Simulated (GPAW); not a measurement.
**Energy-loss spectra of HfB at finite momentum**

What would EELS show for HfB at finite q?

Main program and level: GPAW 26.7.0; DFT, revPBE, plane-wave PAW (GPAW data sets), scalar-relativistic, RPA, finite momentum transfer.

Most raw output is cut from this account.

## Step 1: The starting structure

It takes space group Fm-3m (No. 225, cubic). Conventional cell: a = 4.620 Å, b = 4.620 Å, c = 4.620 Å, α = 90.00°, β = 90.00°, γ = 90.00°. Nearest to Hf lie 6 B at 2.31 Å. Nearest to B lie 6 Hf at 2.31 Å. Farther neighbours are not listed.

## Step 2: Ground state

The self-consistent density comes first; it also tells whether there is a gap, which decides the occupations and the need for a Drude term.

This step: DFT, revPBE, plane-wave PAW (GPAW data sets), scalar-relativistic, ground state (GPAW 26.7.0).

The input, gs.py:

```python
from ase import Atoms
from ase.dft.bandgap import bandgap
from gpaw import GPAW, PW, FermiDirac

atoms = Atoms(['Hf', 'B'],
              cell=[[0.000000000000, 2.310000000000, 2.310000000000],
                    [2.310000000000, 0.000000000000, 2.310000000000],
                    [2.310000000000, 2.310000000000, 0.000000000000]],
              scaled_positions=[[0.500000000000, 0.500000000000, 0.500000000000],
                                [0.000000000000, 0.000000000000, 0.000000000000]],
              pbc=[True, True, True])
atoms.calc = GPAW(mode=PW(500), xc='revPBE', kpts={'size': (8, 8, 8), 'gamma': True},
                  occupations=FermiDirac(0.05), maxiter=150, txt='gs.txt')
print('energy (eV)', atoms.get_potential_energy())
print('Fermi level (eV)', atoms.calc.get_fermi_level())
print('valence electrons', atoms.calc.get_number_of_electrons())
print('gap (eV)', bandgap(atoms.calc, output=None)[0])
print('direct gap (eV)', bandgap(atoms.calc, direct=True, output=None)[0])
atoms.calc.write('gs.gpw')
```

Started as:

```
OMP_NUM_THREADS=1 python gs.py
```

Elapsed: 7.8 s, on 1 thread of Arm Neoverse V1, shared host; peak memory 0.13 GiB.

Read-outs, printed or worked out from the files:

```
energy       : -13.94 eV
Fermi energy : 10.57 eV
electrons    : 15
```

There are states at the Fermi level within the smearing, so the occupations stay smeared.

## Step 3: Bands for the response

The response needs many more empty bands than the density does.

This step: DFT, revPBE, plane-wave PAW (GPAW data sets), scalar-relativistic, bands at fixed density (GPAW 26.7.0).

The input, nscf.py:

```python
from ase.dft.bandgap import bandgap
from gpaw import GPAW, FermiDirac

calc = GPAW('gs.gpw').fixed_density(kpts={'size': (18, 18, 18), 'gamma': True}, nbands=29, convergence={'bands': 23},
                                    occupations=FermiDirac(0.05), txt='nscf.txt')
print('gap (eV)', bandgap(calc, output=None)[0])
print('direct gap (eV)', bandgap(calc, direct=True, output=None)[0])
print('top band over the Fermi level (eV)', min(calc.get_eigenvalues(kpt=k)[22] for k in range(len(calc.get_ibz_k_points()))) - calc.get_fermi_level())
calc.write('full.gpw', mode='all')
```

Started as:

```
OMP_NUM_THREADS=1 python nscf.py
```

Elapsed: 64 s, on 1 thread; peak memory 0.22 GiB.

## Step 4: Loss at finite momentum

At finite momentum transfer the loss function −Im 1/ε shows plasmons and single-particle transitions.

This step: DFT, revPBE, plane-wave PAW (GPAW data sets), scalar-relativistic, RPA, finite momentum transfer (GPAW 26.7.0).

The input, eels.py:

```python
import numpy as np
from gpaw.response.df import DielectricFunction

df = DielectricFunction('full.gpw', frequencies={'type': 'nonlinear', 'domega0': 0.03, 'omega2': 8},
                        ecut=50,
                        eta=0.1,
                        nbands=23,
                        txt='df.txt')
for i, q_c in enumerate([[0.0000000000, 0.0000000000, 0.0555555556], [0.0000000000, 0.0000000000, 0.1666666667], [0.0000000000, 0.0000000000, 0.3333333333], [0.0000000000, 0.0000000000, 0.5000000000], [0.0000000000, 0.0000000000, 0.7777777778], [0.0000000000, 0.0000000000, 1.0000000000]]):
    df.get_eels_spectrum(xc='RPA', q_c=np.array(q_c), filename=f'eels_{i}.csv')
```

Started as:

```
OMP_NUM_THREADS=1 python eels.py
```

The job ended after 2.2 min (1 thread; peak memory 0.23 GiB).

This step gave:

| Quantity | Value |
| --- | --- |
| centre of weight of the strongest loss peak in the window | 22.94 eV |

The loss function −Im 1/ε(q,E) has structure finer than the step of the table below, so its rows give means over 1 eV, whole bins alone (the curve runs from 0 to 29.7 eV). Peaks (eV: height): q = 0.13 Å⁻¹ 21.1: 2.66, 23.7: 3.11; q = 0.39 Å⁻¹ 21.2: 2.01, 23.9: 2.79; q = 0.79 Å⁻¹ 21.2: 1.51, 25.3: 1.81; q = 1.18 Å⁻¹ 21.2: 1.10, 25.4: 1.27; q = 1.83 Å⁻¹ 10.3: 0.311, 22.7: 0.595, 25.8: 0.621, 28.2: 0.609.

The momentum lies along (0.58, 0.58, -0.58); shown as far as the bands summed reach, 30 eV; sum at mesh points, not converged in k. Table of loss function −Im 1/ε(q,E) by energy loss; means over each step:

```tsv
energy loss (eV)	q = 0.13 Å⁻¹	q = 0.39 Å⁻¹	q = 0.79 Å⁻¹	q = 1.18 Å⁻¹	q = 1.83 Å⁻¹
1	0.0115	0.0139	0.0183	0.0290	0.0224
2	0.0683	0.0527	0.0449	0.0475	0.0426
3	0.0995	0.0737	0.0544	0.0576	0.0440
4	0.105	0.0963	0.0715	0.0626	0.0515
5	0.125	0.124	0.0931	0.0667	0.0571
6	0.129	0.140	0.128	0.0953	0.0663
7	0.146	0.160	0.155	0.148	0.0903
8	0.189	0.173	0.175	0.200	0.132
9	0.146	0.186	0.227	0.229	0.214
10	0.229	0.242	0.317	0.299	0.288
11	0.255	0.272	0.284	0.295	0.244
12	0.244	0.244	0.270	0.260	0.193
13	0.191	0.204	0.262	0.326	0.254
14	0.280	0.297	0.358	0.375	0.246
15	0.339	0.395	0.409	0.373	0.262
16	0.725	0.632	0.523	0.441	0.233
17	0.773	0.708	0.582	0.470	0.339
18	0.960	0.892	0.724	0.581	0.423
19	1.11	1.15	1.02	0.748	0.476
20	1.42	1.55	1.20	0.831	0.554
21	2.38	1.92	1.42	0.978	0.548
22	1.87	1.68	1.29	0.905	0.543
23	2.46	1.99	1.50	0.931	0.556
24	2.87	2.58	1.60	1.02	0.462
25	1.75	1.94	1.72	1.19	0.537
26	0.774	1.14	1.60	1.18	0.564
27	0.369	0.557	0.935	1.10	0.521
28	0.305	0.353	0.596	0.850	0.581
29	0.510	0.525	0.599	0.657	0.497
```

## Step 5: A changed input

In this try the input is made faulty on purpose, to show what that does.

The input, eels.py:

```python
import numpy as np
from gpaw.response.df import DielectricFunction

df = DielectricFunction('full.gpw', frequencies={'type': 'nonlinear', 'domega0': 0.03, 'omega2': 8},
                        ecut=50,
                        eta=0.1,
                        nbands=23,
                        txt='df.txt')
for i, q_c in enumerate([[0.0137000000, 0.0000000000, 0.0000000000]]):
    df.get_eels_spectrum(xc='RPA', q_c=np.array(q_c), filename=f'eels_{i}.csv')
```

Started as:

```
OMP_NUM_THREADS=1 python eels.py
```

Run time: 2.3 s. Hardware: 1 thread; peak memory 0.21 GiB.

The run ended with an error.

The program's message: “ValueError: Requested k-point is not on the grid. Please check that your q-points of interest are commensurate with the k-point grid.”

The fault put into the input: a momentum transfer that is no difference of mesh points.

The cure is to go back to the base run's input.

## Step 6: Summary of results

| Item | Value |
| --- | --- |
| centre of weight of the strongest loss peak in the window (loss at finite momentum, q = 0.13 per Å) | 22.9 eV |

What this shows: At q = 0.13 Å⁻¹ the loss function has distinct maxima near 16.2 eV, 21.1 eV and 23.7 eV. Heights and fine structure depend on the k-mesh and the broadening typed. Spin-orbit coupling is left out although heavy atoms are present. The window ends at 30 eV, and stronger loss can lie above it. 

[Machine, clock and banner lines and Python warnings are left out of the logs.]

[Logs are printed without paths, hosts, clocks, repeated set-up lines and the standing remarks that a program may print on its own settings, such as how far it seeks lower states.]

[Hosts, paths, dates, database ids (printed as entryN), source tags and the programs' standing remarks are cut or masked in the printed files.]
